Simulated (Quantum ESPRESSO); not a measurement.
# KCl (Sylvite): deformation potentials from strained cells

Aim: how do the band edges of KCl (Sylvite) move and split under small strains?

Program: Quantum ESPRESSO 7.5. Level of theory: DFT PBEsol, scalar-relativistic, plane waves, PseudoDojo norm-conserving pseudopotentials. Results are calculated unless marked as measured.

## Step 1: Set-up

Symmetry: Fm-3m, No. 225, cubic system. The conventional cell has a = 6.293 Å, b = 6.293 Å, c = 6.293 Å, α = 90.00°, β = 90.00°, γ = 90.00°. Nearest to K lie 6 Cl at 3.15 Å. Nearest to Cl lie 6 K at 3.15 Å. Farther neighbours and most contacts between anions are not listed.

As a file:

```cif
data_structure
_symmetry_space_group_name_H-M 'Fm-3m'
_symmetry_Int_Tables_number 225
_cell_length_a 6.2929
_cell_length_b 6.2929
_cell_length_c 6.2929
_cell_angle_alpha 90.000
_cell_angle_beta 90.000
_cell_angle_gamma 90.000
_cell_volume 249.21
loop_
_atom_site_label
_atom_site_type_symbol
_atom_site_symmetry_multiplicity
_atom_site_Wyckoff_symbol
_atom_site_fract_x
_atom_site_fract_y
_atom_site_fract_z
_atom_site_occupancy
K1 K 4 a 0.00000 0.00000 0.00000 1
Cl1 Cl 4 b 0.50000 0.00000 0.00000 1
```

## Step 2: Ground state

The self-consistent density of the unstrained cell, on which its band runs build.

The input, scf.in:

```
&control
   calculation = 'scf'
   prefix = 'x'
   outdir = './tmp'
   pseudo_dir = './pseudo'
   tprnfor = .true.
   tstress = .true.
/
&system
   ibrav = 0
   nat = 2
   ntyp = 2
   ecutwfc = 74.0
   occupations = 'fixed'
   nbnd = 10
/
&electrons
   conv_thr = 1.0d-12
   mixing_beta = 0.7
   electron_maxstep = 100
/
ATOMIC_SPECIES
 K      39.0983  K.upf
 Cl     35.4500  Cl.upf
CELL_PARAMETERS angstrom
     0.000000000    3.146470000    3.146470000
     3.146470000    0.000000000    3.146470000
     3.146470000    3.146470000    0.000000000
ATOMIC_POSITIONS crystal
 K      0.000000000   0.000000000   0.000000000
 Cl     0.500000000   0.500000000   0.500000000
K_POINTS automatic
 6 6 6 0 0 0
```

The run is started by

```console
$ OMP_NUM_THREADS=1 mpirun -n 4 pw.x -nk 4 -in scf.in > scf.out
```

Log:

```text
Program PWSCF v.7.5

     This program is part of the open-source Quantum ESPRESSO suite
     for quantum simulation of materials; please cite
         "P. Giannozzi et al., J. Phys.:Condens. Matter 21 395502 (2009);
         "P. Giannozzi et al., J. Phys.:Condens. Matter 29 465901 (2017);
         "P. Giannozzi et al., J. Chem. Phys. 152 154105 (2020);
     in publications or presentations arising from this work. More details at

     Message from routine setup:
[...]
Total force =     0.000000     Total SCF correction =     0.000000

     Computing stress (Cartesian axis) and pressure

          total   stress  (Ry/bohr**3)                   (kbar)     P=       -4.24
  -0.00002883   0.00000000   0.00000000           -4.24        0.00        0.00
   0.00000000  -0.00002883   0.00000000            0.00       -4.24        0.00
   0.00000000   0.00000000  -0.00002883            0.00        0.00       -4.24

     Writing all to output data dir ./tmp/x.save/ :
     XML data file, charge density, pseudopotentials, collected wavefunctions

   JOB DONE.
[key lines of the parts left out:]
!    total energy              =     -92.99774543 Ry
convergence has been achieved in  10 iterations
```

Elapsed: 5.5 s, on 4 MPI ranks of AMD EPYC 7R32 (Zen 2), shared host; peak memory 0.09 GiB.

Numbers from this step:

```
free energy                  : -1265.2988 eV
energy per atom              : -632.6494 eV
volume per atom              : 31.15 Å³
pressure                     : -0.4240 GPa
gap on the ground-state mesh : 5.027 eV
```

At this level the gap is 5.03 eV on the k-mesh of the self-consistent run, which can miss the band edges.

## Step 3: Curvature at the band edges

The curvature is taken from levels at small steps around each extremum, in 13 directions and at two step lengths.

The input, bands.in:

```
&control
  verbosity = 'high'
   calculation = 'bands'
   prefix = 'x'
   outdir = './tmp'
   pseudo_dir = './pseudo'
/
&system
  nbnd = 16
   ibrav = 0
   nat = 2
   ntyp = 2
   ecutwfc = 74.0
   occupations = 'fixed'
/
&electrons
  diago_full_acc = .true.
  diago_thr_init = 1.0d-9
   conv_thr = 1.0d-12
   mixing_beta = 0.7
   electron_maxstep = 100
/
ATOMIC_SPECIES
 K      39.0983  K.upf
 Cl     35.4500  Cl.upf
CELL_PARAMETERS angstrom
     0.000000000    3.146470000    3.146470000
     3.146470000    0.000000000    3.146470000
     3.146470000    3.146470000    0.000000000
ATOMIC_POSITIONS crystal
 K      0.000000000   0.000000000   0.000000000
 Cl     0.500000000   0.500000000   0.500000000
K_POINTS crystal
 106
   0.000000000  0.000000000  0.000000000 1
   0.000000000  0.004006210  0.004006210 1
   0.004006210  0.000000000  0.004006210 1
   0.004006210  0.004006210  0.000000000 1
   0.002832818  0.002832818  0.005665637 1
  -0.002832818  0.002832818  0.000000000 1
   0.002832818  0.005665637  0.002832818 1
  -0.002832818  0.000000000  0.002832818 1
      [... 98 more points cut here ...]
```

The run is started by

```console
$ OMP_NUM_THREADS=1 mpirun -n 4 pw.x -nk 4 -in bands.in > bands.out
```

Log:

```text
[banner, memory and clock lines left out]
Program PWSCF v.7.5

     Atomic positions and unit cell read from directory:
     ./tmp/x.save/

     Message from routine setup:
     using ibrav=0 with symmetry is DISCOURAGED, use correct ibrav instead

     G-vector sticks info

     bravais-lattice index     =            0
     lattice parameter (alat)  =       8.4089  a.u.
     unit-cell volume          =     420.4336 (a.u.)^3
     number of atoms/cell      =            2
     number of atomic types    =            2
     number of electrons       =        16.00
[...]
k = 0.0057 0.0000-0.0000 (  4573 PWs)   bands (ev):

   -26.2061 -11.2523  -9.7330  -9.7330  -9.7329   0.8372   0.8375   0.8375
[...]
k = 0.0000 0.0057-0.0000 (  4573 PWs)   bands (ev):

[...]
k = 0.0000 0.0000 0.0057 (  4573 PWs)   bands (ev):

[...]
[... levels at further points cut ...]
          k = 0.0123-0.0123-0.0123 (  4573 PWs)   bands (ev):

   -26.2060 -11.2529  -9.7330  -9.7330  -9.7322   0.8334   0.8365   0.8365
     5.8728   9.1144   9.1215   9.1215   9.9868   9.9868  13.5907  16.8105

     XML data file, pseudopotentials, collected wavefunctions
```

Wall time 22 s (4 MPI ranks); peak memory 0.08 GiB.

Numbers from this step:

```
gap                             : 5.027 eV
least direct gap at the extrema : 5.027 eV
```

Principal masses from central differences at 0.008 and 0.03 1/Å; none where several bands meet, where no mass tensor could be fitted or where the gap at the point is too small for a parabola; 0.04 and 0.08 1/Å away from Γ, extrapolated to zero step, since the plane-wave count jumps with k. Band extrema:

```tsv
band	point	k1	k2	k3	valleys in the zone	degeneracy	E - E_VBM (eV)	direct gap there (eV)	m1 (m_e)	m2 (m_e)	m3 (m_e)	DOS mass of one valley (m_e)	conductivity mass (m_e)	non-parabolicity (1/eV)
conduction	Γ	0	0	0	1	1	5.027	5.027	0.439	0.439	0.439	0.439	0.439	-
valence	Γ	0	0	0	1	3	0	5.027	-	-	-	-	-	-
```

The refined gap is 5.027 eV, within a few meV of the value on the ground-state mesh. The valence top is threefold here, which spin–orbit coupling would split.

## Step 4: Ground state of the strained cell: uniform, +1 %

Uniform scaling of the cell gives the volume potentials and the stiffness against it.

The cell differs from the one that the last finished run ended in (a 4.450 → 4.494 Å, b 4.450 → 4.494 Å, c 4.450 → 4.494 Å).

scf.in: that of step 2 with these lines changed.

```diff
@@ -17,3 +17,3 @@
 &electrons
-   conv_thr = 1.0d-12
+   conv_thr = 1.0d-10
    mixing_beta = 0.7
@@ -25,5 +25,5 @@
 CELL_PARAMETERS angstrom
-     0.000000000    3.146470000    3.146470000
-     3.146470000    0.000000000    3.146470000
-     3.146470000    3.146470000    0.000000000
+     0.000000000    3.177934700    3.177934700
+     3.177934700    0.000000000    3.177934700
+     3.177934700    3.177934700    0.000000000
 ATOMIC_POSITIONS crystal
```

The run is started by

```console
$ OMP_NUM_THREADS=1 mpirun -n 4 pw.x -nk 4 -in scf.in > scf.out
```

Log:

```text
[banner, memory and clock lines left out]
Program PWSCF v.7.5

     Message from routine setup:
     using ibrav=0 with symmetry is DISCOURAGED, use correct ibrav instead

     G-vector sticks info

     bravais-lattice index     =            0
     lattice parameter (alat)  =       8.4930  a.u.
     unit-cell volume          =     433.1731 (a.u.)^3
     number of atoms/cell      =            2
     number of atomic types    =            2
     number of electrons       =        16.00
[...]
atom    2 type  2   force =    -0.00000000   -0.00000000    0.00000000

     Total force =     0.000000     Total SCF correction =     0.000000

     Computing stress (Cartesian axis) and pressure

          total   stress  (Ry/bohr**3)                   (kbar)     P=       -8.75
  -0.00005948  -0.00000000  -0.00000000           -8.75       -0.00       -0.00
   0.00000000  -0.00005948   0.00000000            0.00       -8.75        0.00
   0.00000000   0.00000000  -0.00005948            0.00        0.00       -8.75

     XML data file, charge density, pseudopotentials, collected wavefunctions
[key lines of the parts left out:]
!    total energy              =     -92.99717926 Ry
convergence has been achieved in   8 iterations
```

Run time: 5 s. Hardware: 4 MPI ranks; peak memory 0.31 GiB.

The run ends at a pressure of -0.88 GPa.

## Step 5: Strained cell: uniform, +1 %

The levels at the band extrema in this cell.

The input, bands.in:

```
&control
  verbosity = 'high'
   calculation = 'bands'
   prefix = 'x'
   outdir = './tmp'
   pseudo_dir = './pseudo'
/
&system
  nbnd = 16
   ibrav = 0
   nat = 2
   ntyp = 2
   ecutwfc = 74.0
   occupations = 'fixed'
/
&electrons
  diago_full_acc = .true.
  diago_thr_init = 1.0d-9
   conv_thr = 1.0d-10
   mixing_beta = 0.7
   electron_maxstep = 100
/
ATOMIC_SPECIES
 K      39.0983  K.upf
 Cl     35.4500  Cl.upf
CELL_PARAMETERS angstrom
     0.000000000    3.177934700    3.177934700
     3.177934700    0.000000000    3.177934700
     3.177934700    3.177934700    0.000000000
ATOMIC_POSITIONS crystal
 K      0.000000000   0.000000000   0.000000000
 Cl     0.500000000   0.500000000   0.500000000
K_POINTS crystal
 2
   0.000000000  0.000000000  0.000000000 1
   0.000000000  0.000000000  0.000000000 1
```

The run is started by

```console
$ OMP_NUM_THREADS=1 mpirun -n 4 pw.x -nk 4 -in bands.in > bands.out
```

Log:

```text
[banner, memory and clock lines left out]
Program PWSCF v.7.5

     Atomic positions and unit cell read from directory:
     ./tmp/x.save/

     Message from routine setup:
     using ibrav=0 with symmetry is DISCOURAGED, use correct ibrav instead

     Message from routine divide_et_impera:
     suboptimal parallelization: some nodes have no k-points

     G-vector sticks info

     bravais-lattice index     =            0
     lattice parameter (alat)  =       8.4930  a.u.
     unit-cell volume          =     433.1731 (a.u.)^3
     number of atoms/cell      =            2
[...]
Band Structure Calculation
     Davidson diagonalization with overlap

     Computing kpt #:     1  of     1 on this pool

     ethr =  1.00E-09,  avg # of iterations = 35.0

     End of band structure calculation

          k = 0.0000 0.0000 0.0000 (  4645 PWs)   bands (ev):

   -26.4746 -11.4136 -10.0006 -10.0006 -10.0006   0.6430   0.6430   0.6430
     5.5778   8.9105   8.9105   8.9105   9.7576   9.7576  13.2860  16.4523

          k = 0.0000 0.0000 0.0000 (  4645 PWs)   bands (ev):

   -26.4746 -11.4136 -10.0006 -10.0006 -10.0006   0.6430   0.6430   0.6430
     5.5778   8.9105   8.9105   8.9105   9.7576   9.7576  13.2860  16.4523

     XML data file, pseudopotentials, collected wavefunctions
```

It took 2.2 s on 4 MPI ranks; peak memory 0.31 GiB.

From the highest filled level of the list; bands 1 to 8 are filled. Levels at the listed points:

```tsv
k1	k2	k3	band 6 (eV)	band 7 (eV)	band 8 (eV)	band 9 (eV)	band 10 (eV)	band 11 (eV)
0	0	0	0	0	0	4.935	8.268	8.268
0	0	0	0	0	0	4.935	8.268	8.268
```

## Step 6: Ground state of the strained cell: uniform, -1 %

The opposite sign, so that central differences cancel the even orders.

The cell differs from the one that the last finished run ended in (a 4.494 → 4.405 Å, b 4.494 → 4.405 Å, c 4.494 → 4.405 Å).

scf.in: that of step 4 with these lines changed.

```diff
@@ -25,5 +25,5 @@
 CELL_PARAMETERS angstrom
-     0.000000000    3.177934700    3.177934700
-     3.177934700    0.000000000    3.177934700
-     3.177934700    3.177934700    0.000000000
+     0.000000000    3.115005300    3.115005300
+     3.115005300    0.000000000    3.115005300
+     3.115005300    3.115005300    0.000000000
 ATOMIC_POSITIONS crystal
```

The run is started by

```console
$ OMP_NUM_THREADS=1 mpirun -n 4 pw.x -nk 4 -in scf.in > scf.out
```

Log:

```text
[banner, memory and clock lines left out]
Program PWSCF v.7.5

     Message from routine setup:
     using ibrav=0 with symmetry is DISCOURAGED, use correct ibrav instead

     G-vector sticks info

     bravais-lattice index     =            0
     lattice parameter (alat)  =       8.3248  a.u.
     unit-cell volume          =     407.9463 (a.u.)^3
     number of atoms/cell      =            2
     number of atomic types    =            2
     number of electrons       =        16.00
[...]
atom    2 type  2   force =     0.00000000   -0.00000000    0.00000000

     Total force =     0.000000     Total SCF correction =     0.000000

     Computing stress (Cartesian axis) and pressure

          total   stress  (Ry/bohr**3)                   (kbar)     P=        1.08
   0.00000732  -0.00000000  -0.00000000            1.08       -0.00       -0.00
  -0.00000000   0.00000732  -0.00000000           -0.00        1.08       -0.00
  -0.00000000  -0.00000000   0.00000732           -0.00       -0.00        1.08

     XML data file, charge density, pseudopotentials, collected wavefunctions
[key lines of the parts left out:]
!    total energy              =     -92.99788389 Ry
convergence has been achieved in   9 iterations
```

It took 4.4 s on 4 MPI ranks; peak memory 0.31 GiB; 17 s of CPU time.

The run ends at a pressure of 0.11 GPa.

## Step 7: Strained cell: uniform, -1 %

bands.in: that of step 5 with these lines changed.

```diff
@@ -26,5 +26,5 @@
 CELL_PARAMETERS angstrom
-     0.000000000    3.177934700    3.177934700
-     3.177934700    0.000000000    3.177934700
-     3.177934700    3.177934700    0.000000000
+     0.000000000    3.115005300    3.115005300
+     3.115005300    0.000000000    3.115005300
+     3.115005300    3.115005300    0.000000000
 ATOMIC_POSITIONS crystal
```

The run is started by

```console
$ OMP_NUM_THREADS=1 mpirun -n 4 pw.x -nk 4 -in bands.in > bands.out
```

Log:

```text
[banner, memory and clock lines left out]
Program PWSCF v.7.5

     Atomic positions and unit cell read from directory:
     ./tmp/x.save/

     Message from routine setup:
     using ibrav=0 with symmetry is DISCOURAGED, use correct ibrav instead

     Message from routine divide_et_impera:
     suboptimal parallelization: some nodes have no k-points

     G-vector sticks info

     bravais-lattice index     =            0
     lattice parameter (alat)  =       8.3248  a.u.
     unit-cell volume          =     407.9463 (a.u.)^3
     number of atoms/cell      =            2
[...]
Band Structure Calculation
     Davidson diagonalization with overlap

     Computing kpt #:     1  of     1 on this pool

     ethr =  1.00E-09,  avg # of iterations = 38.0

     End of band structure calculation

          k = 0.0000 0.0000 0.0000 (  4381 PWs)   bands (ev):

   -25.9292 -11.0828  -9.4570  -9.4570  -9.4570   1.0426   1.0426   1.0426
     6.1671   9.3316   9.3316   9.3316  10.2152  10.2152  13.8800  17.2251

          k = 0.0000 0.0000 0.0000 (  4381 PWs)   bands (ev):

   -25.9292 -11.0828  -9.4570  -9.4570  -9.4570   1.0426   1.0426   1.0426
     6.1671   9.3316   9.3316   9.3316  10.2152  10.2152  13.8800  17.2251

     XML data file, pseudopotentials, collected wavefunctions
```

The job ended after 1.8 s (4 MPI ranks; peak memory 0.31 GiB).

From the highest filled level of the list; bands 1 to 8 are filled. Levels at the listed points:

```tsv
k1	k2	k3	band 6 (eV)	band 7 (eV)	band 8 (eV)	band 9 (eV)	band 10 (eV)	band 11 (eV)
0	0	0	0	0	0	5.125	8.289	8.289
0	0	0	0	0	0	5.125	8.289	8.289
```

## Step 8: Ground state of the strained cell: along z, +1 %

A stretch along z lowers the symmetry: it can split degenerate edges and shift valleys on the z axis against those on x and y.

The cell differs from the one that the last finished run ended in (a 4.405 → 4.472 Å, b 4.405 → 4.472 Å, c 4.405 → 4.450 Å, γ 60.0 → 59.7°).

scf.in: that of step 6 with these lines changed.

```diff
@@ -25,5 +25,5 @@
 CELL_PARAMETERS angstrom
-     0.000000000    3.115005300    3.115005300
-     3.115005300    0.000000000    3.115005300
-     3.115005300    3.115005300    0.000000000
+     0.000000000    3.146470000    3.177934700
+     3.146470000    0.000000000    3.177934700
+     3.146470000    3.146470000    0.000000000
 ATOMIC_POSITIONS crystal
```

The run is started by

```console
$ OMP_NUM_THREADS=1 mpirun -n 4 pw.x -nk 4 -in scf.in > scf.out
```

Log:

```text
[banner, memory and clock lines left out]
Program PWSCF v.7.5

     Message from routine setup:
     using ibrav=0 with symmetry is DISCOURAGED, use correct ibrav instead

     G-vector sticks info

     bravais-lattice index     =            0
     lattice parameter (alat)  =       8.4510  a.u.
     unit-cell volume          =     424.6379 (a.u.)^3
     number of atoms/cell      =            2
     number of atomic types    =            2
     number of electrons       =        16.00
[...]
atom    2 type  2   force =     0.00000000    0.00000000    0.00000000

     Total force =     0.000000     Total SCF correction =     0.000000

     Computing stress (Cartesian axis) and pressure

          total   stress  (Ry/bohr**3)                   (kbar)     P=       -5.77
  -0.00003254   0.00000000  -0.00000000           -4.79        0.00       -0.00
   0.00000000  -0.00003254   0.00000000            0.00       -4.79        0.00
  -0.00000000  -0.00000000  -0.00005255           -0.00       -0.00       -7.73

     XML data file, charge density, pseudopotentials, collected wavefunctions
[key lines of the parts left out:]
!    total energy              =     -92.99757385 Ry
convergence has been achieved in   8 iterations
```

It took 10 s on 4 MPI ranks; peak memory 0.31 GiB; 40 s of CPU time.

The run ends at a pressure of -0.58 GPa.

## Step 9: Strained cell: along z, +1 %

bands.in: that of step 7 with these lines changed.

```diff
@@ -26,5 +26,5 @@
 CELL_PARAMETERS angstrom
-     0.000000000    3.115005300    3.115005300
-     3.115005300    0.000000000    3.115005300
-     3.115005300    3.115005300    0.000000000
+     0.000000000    3.146470000    3.177934700
+     3.146470000    0.000000000    3.177934700
+     3.146470000    3.146470000    0.000000000
 ATOMIC_POSITIONS crystal
```

The run is started by

```console
$ OMP_NUM_THREADS=1 mpirun -n 4 pw.x -nk 4 -in bands.in > bands.out
```

Log:

```text
[banner, memory and clock lines left out]
Program PWSCF v.7.5

     Atomic positions and unit cell read from directory:
     ./tmp/x.save/

     Message from routine setup:
     using ibrav=0 with symmetry is DISCOURAGED, use correct ibrav instead

     Message from routine divide_et_impera:
     suboptimal parallelization: some nodes have no k-points

     G-vector sticks info

     bravais-lattice index     =            0
     lattice parameter (alat)  =       8.4510  a.u.
     unit-cell volume          =     424.6379 (a.u.)^3
     number of atoms/cell      =            2
[...]
Band Structure Calculation
     Davidson diagonalization with overlap

     Computing kpt #:     1  of     1 on this pool

     ethr =  1.00E-09,  avg # of iterations = 62.0

     End of band structure calculation

          k = 0.0000 0.0000 0.0000 (  4605 PWs)   bands (ev):

   -26.2959 -11.3069  -9.8226  -9.8226  -9.8226   0.7680   0.7738   0.7738
     5.7677   9.0051   9.0700   9.0700   9.8852   9.9297  13.4806  16.6784

          k = 0.0000 0.0000 0.0000 (  4605 PWs)   bands (ev):

   -26.2959 -11.3069  -9.8226  -9.8226  -9.8226   0.7680   0.7738   0.7738
     5.7677   9.0051   9.0700   9.0700   9.8852   9.9297  13.4806  16.6784

     XML data file, pseudopotentials, collected wavefunctions
```

It took 2.4 s on 4 MPI ranks; peak memory 0.31 GiB.

From the highest filled level of the list; bands 1 to 8 are filled. Levels at the listed points:

```tsv
k1	k2	k3	band 6 (eV)	band 7 (eV)	band 8 (eV)	band 9 (eV)	band 10 (eV)	band 11 (eV)
0	0	0	-0.0058	0	0	4.994	8.231	8.296
0	0	0	-0.0058	0	0	4.994	8.231	8.296
```

[end of part 1 of 2]

[Launcher and loader lines and one remark on files are left out of these logs.]

[Logs are printed without paths, hosts, clocks, repeated set-up lines and the standing remarks that a program may print on its own settings, such as how far it seeks lower states.]

[Hosts, paths, dates, database ids (printed as entryN), source tags and the programs' standing remarks are cut or masked in the printed files.]
